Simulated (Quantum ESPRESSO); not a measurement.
# BaZrO3 (Pm-3m): zone-centre phonons

Which modes does BaZrO3 (Pm-3m) have at the zone centre?

Main program and level: Quantum ESPRESSO 7.5; DFT PBE, scalar-relativistic, plane waves, GBRV ultrasoft pseudopotentials.

**Measured values to reproduce.**

For BaZrO3, cubic perovskite (solid-state synthesised powder, 300 K), “EXAFS study of lead-free relaxor ferroelectric BaTi(1-x)Zr(x)O3 at the Zr K-edge” (2006, arxiv:cond-mat/0602127) gives, by X-ray diffraction: lattice constant a (cubic cell parameter) 4.192 ± 0.001 Å.

For BaZrO3, cubic perovskite (ceramic, earlier study, 300 K), “Broadband dielectric spectroscopy of Ba(Zr,Ti)O3: dynamics of relaxors and diffuse ferroelectrics” (2013, arxiv:1312.3131) quotes earlier work: static dielectric constant (static permittivity) about 36 [polycrystalline ceramic; value quoted from the authors' earlier paper].

Most raw output is cut from this account.

## Step 1: The starting structure

It takes space group Pm-3m (No. 221, cubic). The conventional cell has a = 4.191 Å, b = 4.191 Å, c = 4.191 Å, α = 90.00°, β = 90.00°, γ = 90.00°. Nearest to Ba lie 12 O at 2.96 Å. Nearest to Zr lie 6 O at 2.10 Å. Nearest to O lie 2 Zr at 2.10 Å and 4 Ba at 2.96 Å. Farther neighbours and most contacts between anions are not listed.

## Step 2: A probe with smearing

Before anything dear is run, a loose run with smearing shows whether this is a metal and how far the cell is from rest.

probe.in reads:

```
&CONTROL
  calculation = 'scf'
  prefix      = 'x'
  outdir      = './tmp'
  pseudo_dir  = './pseudo'
  tprnfor     = .true.
  tstress     = .true.
  verbosity   = 'high'
/
&SYSTEM
  ibrav       = 0
  nat         = 5
  ntyp        = 3
  ecutwfc     = 55.0
  ecutrho     = 440.0
  occupations = 'smearing'
  smearing    = 'gaussian'
  degauss     = 0.01
/
&ELECTRONS
  conv_thr         = 1.0d-07
  mixing_beta      = 0.7
  electron_maxstep = 100
/
ATOMIC_SPECIES
 Ba    137.3270  Ba.upf
 Zr     91.2240  Zr.upf
 O      15.9990  O.upf
CELL_PARAMETERS angstrom
     4.191340000    0.000000000    0.000000000
     0.000000000    4.191340000    0.000000000
     0.000000000    0.000000000    4.191340000
ATOMIC_POSITIONS crystal
 Ba     0.000000000   0.000000000   0.000000000
 Zr     0.500000000   0.500000000   0.500000000
 O      0.000000000   0.500000000   0.500000000
 O      0.500000000   0.000000000   0.500000000
 O      0.500000000   0.500000000   0.000000000
K_POINTS automatic
 4 4 4 0 0 0
```

Command:

```sh
$ OMP_NUM_THREADS=1 mpirun -n 4 pw.x -nk 4 -in probe.in > probe.out
```

Elapsed: 13 s, on 4 MPI ranks of Arm Neoverse V1, shared host.

This step gave:

```yaml
volume_per_atom: 14.73 Å³
pressure: 4.457 GPa
gap_on_the_k_mesh: 3.229 eV
```

A gap of 3.2 eV opens on this mesh, so the crystal is taken as an insulator; the start stands at 4.5 GPa.

## Step 3: Relaxing the cell and atoms

The relaxation runs at a cutoff a fifth above that of the response, since stress converges more slowly with the basis than frequencies do. Forces and stress are brought to rest with tight thresholds.

relax.in reads:

```
&CONTROL
  calculation   = 'vc-relax'
  prefix        = 'x'
  outdir        = './tmp'
  pseudo_dir    = './pseudo'
  tprnfor       = .true.
  tstress       = .true.
  forc_conv_thr = 2.0d-05
  etot_conv_thr = 1.0d-07
  nstep         = 40
/
&SYSTEM
  ibrav       = 0
  nat         = 5
  ntyp        = 3
  ecutwfc     = 66
  ecutrho     = 528.0
  occupations = 'fixed'
  nbnd        = 22
/
&ELECTRONS
  conv_thr         = 1.0d-11
  mixing_beta      = 0.7
  electron_maxstep = 100
/
&IONS
/
&CELL
  press_conv_thr = 0.2
/
ATOMIC_SPECIES
 Ba    137.3270  Ba.upf
 Zr     91.2240  Zr.upf
 O      15.9990  O.upf
CELL_PARAMETERS angstrom
     4.191340000    0.000000000    0.000000000
     0.000000000    4.191340000    0.000000000
     0.000000000    0.000000000    4.191340000
ATOMIC_POSITIONS crystal
 Ba     0.000000000   0.000000000   0.000000000
 Zr     0.500000000   0.500000000   0.500000000
 O      0.000000000   0.500000000   0.500000000
 O      0.500000000   0.000000000   0.500000000
 O      0.500000000   0.500000000   0.000000000
K_POINTS automatic
 6 6 6 0 0 0
```

Command:

```sh
$ OMP_NUM_THREADS=1 mpirun -n 4 pw.x -nk 4 -in relax.in > relax.out
```

The job ended after 2.2 min (4 MPI ranks).

Relaxation path:

```
step  energy less that of the first step (eV)  largest force (eV/Å)  pressure (GPa)  volume (Å³)
   1                                   0.0000                0.0000            4.57        73.63
   2                                  -0.0287                0.0000            0.82        75.36
   3                                  -0.0297                0.0000            0.04        75.75
   4                                  -0.0297                0.0000            0.00        75.77
   5                                  -0.0297                0.0000            0.00        75.77
   6                                  -0.0299                0.0000            0.01        75.77
```

```
conventional cell, symmetrised  before  after  change
                         a (Å)   4.191  4.232  +1.0 %
                         b (Å)   4.191  4.232  +1.0 %
                         c (Å)   4.191  4.232  +1.0 %
              volume (Å³/atom)   14.73  15.15  +2.9 %
```

The last row of the table of steps is pw.x's closing run on a basis chosen anew for the final cell, so its energy can jump.

Read from the output:

```
volume per atom   : 15.15 Å³
pressure          : 0.005 GPa
gap on the k-mesh : 3.168 eV
```

The volume changes by +2.9 % from the cell with which this run began.

## Step 4: Ground state

The response is built on this ground state, so it is converged far tighter than an energy would need. With a gap, occupations are fixed, which also allows the response to an electric field.

scf.in reads:

```
&CONTROL
  calculation = 'scf'
  prefix      = 'x'
  outdir      = './tmp'
  pseudo_dir  = './pseudo'
  tprnfor     = .true.
  tstress     = .true.
/
&SYSTEM
  ibrav       = 0
  nat         = 5
  ntyp        = 3
  ecutwfc     = 55.0
  ecutrho     = 440.0
  occupations = 'fixed'
  nbnd        = 22
/
&ELECTRONS
  conv_thr         = 1.0d-12
  mixing_beta      = 0.7
  electron_maxstep = 100
/
ATOMIC_SPECIES
 Ba    137.3270  Ba.upf
 Zr     91.2240  Zr.upf
 O      15.9990  O.upf
CELL_PARAMETERS angstrom
     4.231512285    0.000000000    0.000000000
     0.000000000    4.231512285    0.000000000
     0.000000000    0.000000000    4.231512285
ATOMIC_POSITIONS crystal
 Ba     0.000000000   0.000000000   0.000000000
 Zr     0.500000000   0.500000000   0.500000000
 O      0.000000000   0.500000000   0.500000000
 O      0.500000000   0.000000000   0.500000000
 O      0.500000000   0.500000000   0.000000000
K_POINTS automatic
 6 6 6 0 0 0
```

Command:

```sh
$ OMP_NUM_THREADS=1 mpirun -n 4 pw.x -nk 4 -in scf.in > scf.out
```

Elapsed: 22 s, on 4 MPI ranks.

This step gave:

```yaml
pressure: -0.119 GPa
gap_on_the_k_mesh: 3.169 eV
```

The cell stands at -0.12 GPa, close enough for phonons.

## Step 5: Zone-centre response

At q = 0 one unit cell holds all displacements; symmetry groups them into irreducible representations that are solved one by one. The response to a field gives ε∞ and the Born charges, which polar modes need.

ph.in reads:

```
phonons
&INPUTPH
  prefix = 'x'
  outdir = './tmp'
  fildyn = 'g.dyn'
  tr2_ph = 1.0d-18
  epsil  = .true.
/
0.000000000000 0.000000000000 0.000000000000
```

Command:

```sh
$ OMP_NUM_THREADS=1 mpirun -n 4 ph.x -nk 4 -in ph.in > ph.out
```

Elapsed: 11 min, on 4 MPI ranks; 45 min of CPU time.

Numbers from this step:

```
miss of the charge sum rule                                       : 0.007040 e
largest acoustic frequency at the zone centre before the sum rule : -4.06 cm⁻¹
highest optical zone-centre mode (no LO-TO term)                  : 468.3 cm⁻¹
lowest optical zone-centre mode                                   : 93.14 cm⁻¹
mean high-frequency dielectric constant                           : 4.875
largest Born charge in size (third of the trace)                  : 6.123 e
```

Born charge (rows field, columns displacement), before the sum rule (e), principal values of the symmetric part by kind of site:

| atom | atoms with these values | low | middle | high | mean |
| --- | --- | --- | --- | --- | --- |
| Ba1 | 1 | 2.75 | 2.75 | 2.75 | 2.75 |
| Zr2 | 1 | 6.12 | 6.12 | 6.12 | 6.12 |
| O3 | 3 | -4.87 | -2.00 | -2.00 | -2.96 |

In full for Zr2:

```
6.12 0.00 0.00
0.00 6.12 0.00
0.00 0.00 6.12
```

High-frequency dielectric tensor:

```
4.88 0.00 0.00
0.00 4.88 0.00
0.00 0.00 4.88
```

The acoustic modes at Γ come out as far as 4.1 cm⁻¹ from zero, where they should vanish, a small numerical error; the Born charges miss their sum rule by 0.0070 e, which is good.

## Step 6: Zone-centre analysis

A rigid shift of the crystal must cost nothing, but grids and finite bases break this; the acoustic sum rule is imposed before the matrix is diagonalised again. With Born charges the intensities follow, and the static dielectric tensor.

dynmat.in reads:

```
&INPUT
  fildyn = 'g.dyn'
  asr    = 'simple'
  fileig = 'dynmat.eig'
  lperm  = .true.
/
```

Command:

```sh
$ dynmat.x -in dynmat.in > dynmat.out
```

It took 0.46 s on 1 thread.

Numbers from this step:

- highest optical zone-centre mode (no LO-TO term): 468.4 cm⁻¹
- lowest optical zone-centre mode: 93.36 cm⁻¹
- mean static dielectric constant: 72.82

Unit eigenvectors of the mass-weighted matrix after the sum rule; no LO-TO term. The modes at Γ (shares of kinetic energy by element, %):

```csv
mode,frequency (cm⁻¹),symmetry,Ba %,Zr %,O %
1,0.0,acoustic,50,33,17
2,0.0,acoustic,50,33,17
3,0.0,acoustic,50,33,17
4,93.4,T1u,43,10,47
5,93.4,T1u,43,10,47
6,93.4,T1u,43,10,47
7,180.7,T1u,7,57,36
8,180.7,T1u,7,57,36
9,180.7,T1u,7,57,36
10,191.8,T2u,0,0,100
11,191.8,T2u,0,0,100
12,191.8,T2u,0,0,100
13,468.4,T1u,0,1,99
14,468.4,T1u,0,1,99
15,468.4,T1u,0,1,99
```

Displacements in mode 6 (93.4 cm⁻¹), the largest set to 1:
```
Ba1  0.00  0.00  0.52
Zr2  0.00  0.00 -0.30
O3   0.00 -0.01 -1.00
O4   0.00  0.00 -1.00
O5   0.00 -0.01 -0.69
```

Displacements in mode 14 (468.4 cm⁻¹), the largest set to 1:
```
Ba1  0.00  0.00 -0.01
Zr2  0.00  0.00 -0.03
O3   0.00  0.00 -0.35
O4   0.00  0.00 -0.35
O5   0.00  0.00  1.00
```

Degenerate modes summed, no LO-TO term. Lines of the infrared spectrum (strongest = 100):

```
position (cm⁻¹)  lines merged  label  IR intensity, relative
             93             3    T1u                      48
            181             3    T1u                     100
            192             3    T2u                     0.0
            468             3    T1u                      59
```

Static dielectric tensor (ions relaxed, fixed cell):

```
72.82  0.00  0.00
 0.00 72.82  0.00
 0.00  0.00 72.82
```

The rule moves no optical mode by more than 0.3 cm⁻¹.

## Step 7: A frozen mode

The atoms are moved along one mode, by 0.015 Å at most in any Cartesian component, and the restoring forces give its frequency without the response code: a check of the response kernel of this functional.

frozen.in reads:

```
&CONTROL
  calculation = 'scf'
  prefix      = 'x'
  outdir      = './tmp'
  pseudo_dir  = './pseudo'
  tprnfor     = .true.
/
&SYSTEM
  ibrav       = 0
  nat         = 5
  ntyp        = 3
  ecutwfc     = 55.0
  ecutrho     = 440.0
  occupations = 'fixed'
  nbnd        = 22
/
&ELECTRONS
  conv_thr         = 1.0d-11
  mixing_beta      = 0.7
  electron_maxstep = 100
/
ATOMIC_SPECIES
 Ba    137.3270  Ba.upf
 Zr     91.2240  Zr.upf
 O      15.9990  O.upf
CELL_PARAMETERS angstrom
     4.231512285    0.000000000    0.000000000
     0.000000000    4.231512285    0.000000000
     0.000000000    0.000000000    4.231512285
ATOMIC_POSITIONS crystal
 Ba     0.000002164  -0.000047202   0.000000000
 Zr     0.500005642   0.499878696   0.500000000
 O     -0.000166820   0.498775595   0.500000000
 O      0.500057456   0.003544832   0.500000000
 O      0.500057456   0.498775595   0.000000000
K_POINTS automatic
 6 6 6 0 0 0
```

Command:

```sh
$ OMP_NUM_THREADS=1 mpirun -n 4 pw.x -nk 4 -in frozen.in > frozen.out
```

Wall time 52 s (4 MPI ranks).

Numbers from this step:

```yaml
gap_on_the_k_mesh: 3.170 eV
frequency_from_the_forces: 468.5 cm⁻¹
frequency_from_linear_response: 468.4 cm⁻¹
```

The forces give 468.5 cm⁻¹ against 468.4 cm⁻¹ from linear response after the sum rule.

## Step 8: A frozen mode

Edit frozen.in of step 7 so:

```diff
@@ -30,7 +30,7 @@
 ATOMIC_POSITIONS crystal
- Ba     0.000002164  -0.000047202   0.000000000
- Zr     0.500005642   0.499878696   0.500000000
- O     -0.000166820   0.498775595   0.500000000
- O      0.500057456   0.003544832   0.500000000
- O      0.500057456   0.498775595   0.000000000
+ Ba     0.001825789   0.000147826   0.000000000
+ Zr     0.498924421   0.499913078   0.500000000
+ O     -0.002449840   0.499713177   0.500000000
+ O      0.496455168  -0.000198569   0.500000000
+ O      0.496455168   0.499713177   0.000000000
 K_POINTS automatic
```

Wall time 52 s (4 MPI ranks); 3.5 min of CPU time.

Numbers from this step:

```
gap on the k-mesh              : 3.169 eV
frequency from the forces      : 93.4 cm⁻¹
frequency from linear response : 93.4 cm⁻¹
```

The forces give 93.4 cm⁻¹ against 93.4 cm⁻¹ from linear response after the sum rule.

## Step 9: The LO-TO splitting (1 0 0)

A longitudinal polar mode sets up a macroscopic field that stiffens it; the term hangs on the direction from which q goes to zero.

dynmat.in reads:

```
&INPUT
  fildyn = 'g.dyn'
  asr    = 'simple'
  fileig = 'dynmat.eig'
  q(1)   = 1.0
  q(2)   = 0.0
  q(3)   = 0.0
/
```

Command:

```sh
$ dynmat.x -in dynmat.in > dynmat.out
```

The job ended after 0.46 s (1 thread).

Numbers from this step:

| Quantity | Value |
| --- | --- |
| highest mode moved by the LO-TO term | 659.6 cm⁻¹ |

Zone-centre frequencies as printed; negative means imaginary. Modes:

```csv
mode,frequency (cm⁻¹)
1,0
2,0
3,0
4,93.36
5,93.36
6,125.5
7,180.7
8,180.7
9,191.8
10,191.8
11,191.8
12,369
13,468.4
14,468.4
15,659.6
```

The field moves 3 modes; the highest of them now lies at 660 cm⁻¹, where the highest that moved away lay at 468.

## Step 10: Ground state, volume × 0.94

Bonds stiffen under compression, so frequencies follow the volume; the atoms are not relaxed anew.

Edit scf.in of step 4 so:

```diff
@@ -27,5 +27,5 @@
 CELL_PARAMETERS angstrom
-     4.231512285    0.000000000    0.000000000
-     0.000000000    4.231512285    0.000000000
-     0.000000000    0.000000000    4.231512285
+     4.145130653    0.000000000    0.000000000
+     0.000000000    4.145130653    0.000000000
+     0.000000000    0.000000000    4.145130653
 ATOMIC_POSITIONS crystal
```

Command:

```sh
$ OMP_NUM_THREADS=1 mpirun -n 4 pw.x -nk 4 -in scf.in > scf.out
```

It took 21 s on 4 MPI ranks.

This step gave:

```yaml
volume_per_atom: 14.24 Å³
pressure: 10.50 GPa
gap_on_the_k_mesh: 3.309 eV
```

## Step 11: Linear response at Γ, volume × 0.94

It starts from a fresh copy of the ground state of step 10.

Edit ph.in of step 5 so:

```diff
@@ -4,3 +4,3 @@
   outdir = './tmp'
-  fildyn = 'g.dyn'
+  fildyn = 's.dyn'
   tr2_ph = 1.0d-18
```

Command:

```sh
$ OMP_NUM_THREADS=1 mpirun -n 4 ph.x -nk 4 -in ph.in > ph.out
```

Elapsed: 11 min, on 4 MPI ranks.

Read from the output:

```
miss of the charge sum rule                                       : 0.007230 e
largest acoustic frequency at the zone centre before the sum rule : -2.19 cm⁻¹
highest optical zone-centre mode (no LO-TO term)                  : 547.3 cm⁻¹
lowest optical zone-centre mode                                   : 120.2 cm⁻¹
```

Born charge (rows field, columns displacement), before the sum rule (e), principal values of the symmetric part by kind of site:

```
atom  atoms with these values    low  middle   high   mean
 Ba1                        1   2.78    2.78   2.78   2.78
 Zr2                        1   6.12    6.12   6.12   6.12
  O3                        3  -4.83   -2.04  -2.04  -2.97
```

In full for O3:

```
-4.83  0.00  0.00
 0.00 -2.04  0.00
 0.00  0.00 -2.04
```

High-frequency dielectric tensor:

```
4.87 0.00 0.00
0.00 4.87 0.00
0.00 0.00 4.87
```

The highest optical mode without the LO-TO term lies at 547.3 cm⁻¹, and the lowest at 120.2 cm⁻¹.

## Step 12: Self-consistent run for the response, volume × 0.97

Edit scf.in of step 10 so:

```diff
@@ -27,5 +27,5 @@
 CELL_PARAMETERS angstrom
-     4.145130653    0.000000000    0.000000000
-     0.000000000    4.145130653    0.000000000
-     0.000000000    0.000000000    4.145130653
+     4.188766814    0.000000000    0.000000000
+     0.000000000    4.188766814    0.000000000
+     0.000000000    0.000000000    4.188766814
 ATOMIC_POSITIONS crystal
```

Command:

```sh
$ OMP_NUM_THREADS=1 mpirun -n 4 pw.x -nk 4 -in scf.in > scf.out
```

Wall time 23 s (4 MPI ranks).

Read from the output:

| Item | Value |
| --- | --- |
| volume per atom | 14.70 Å³ |
| pressure | 4.758 GPa |
| gap on the k-mesh | 3.239 eV |

## Step 13: Linear response at Γ, volume × 0.97

It starts from a fresh copy of the ground state of step 12.

ph.in is that of step 11.

Command:

```sh
$ OMP_NUM_THREADS=1 mpirun -n 4 ph.x -nk 4 -in ph.in > ph.out
```

Wall time 11 min (4 MPI ranks).

Read from the output:

```
miss of the charge sum rule                                       : 0.007110 e
largest acoustic frequency at the zone centre before the sum rule : -3.87 cm⁻¹
highest optical zone-centre mode (no LO-TO term)                  : 505.9 cm⁻¹
lowest optical zone-centre mode                                   : 107.1 cm⁻¹
mean high-frequency dielectric constant                           : 4.873
largest Born charge in size (third of the trace)                  : 6.121 e
```

Born charge (rows field, columns displacement), before the sum rule (e), principal values of the symmetric part by kind of site:

```
atom  atoms with these values    low  middle   high   mean
 Ba1                        1   2.76    2.76   2.76   2.76
 Zr2                        1   6.12    6.12   6.12   6.12
  O3                        3  -4.85   -2.02  -2.02  -2.96
```

In full for Zr2:

```
6.12 0.00 0.00
0.00 6.12 0.00
0.00 0.00 6.12
```

The highest optical mode without the LO-TO term lies at 505.9 cm⁻¹, -41.4 from the run before, and the lowest at 107.1 cm⁻¹.

## Step 14: Ground state, volume × 1.03

Edit scf.in of step 12 so:

```diff
@@ -27,5 +27,5 @@
 CELL_PARAMETERS angstrom
-     4.188766814    0.000000000    0.000000000
-     0.000000000    4.188766814    0.000000000
-     0.000000000    0.000000000    4.188766814
+     4.273411171    0.000000000    0.000000000
+     0.000000000    4.273411171    0.000000000
+     0.000000000    0.000000000    4.273411171
 ATOMIC_POSITIONS crystal
```

Command:

```sh
$ OMP_NUM_THREADS=1 mpirun -n 4 pw.x -nk 4 -in scf.in > scf.out
```

Wall time 22 s (4 MPI ranks).

Read from the output:

* volume per atom: 15.61 Å³
* pressure: -4.263 GPa
* gap on the k-mesh: 3.097 eV

(Part 1 of 2 ends here.)

[Host names and launcher messages were left out of these logs when they were recorded.]

[Logs are printed without paths, hosts, clocks, repeated set-up lines and the standing remarks that a program may print on its own settings, such as how far it seeks lower states.]

[Hosts, paths, dates, database ids (printed as entryN), source tags and the programs' standing remarks are cut or masked in the printed files.]
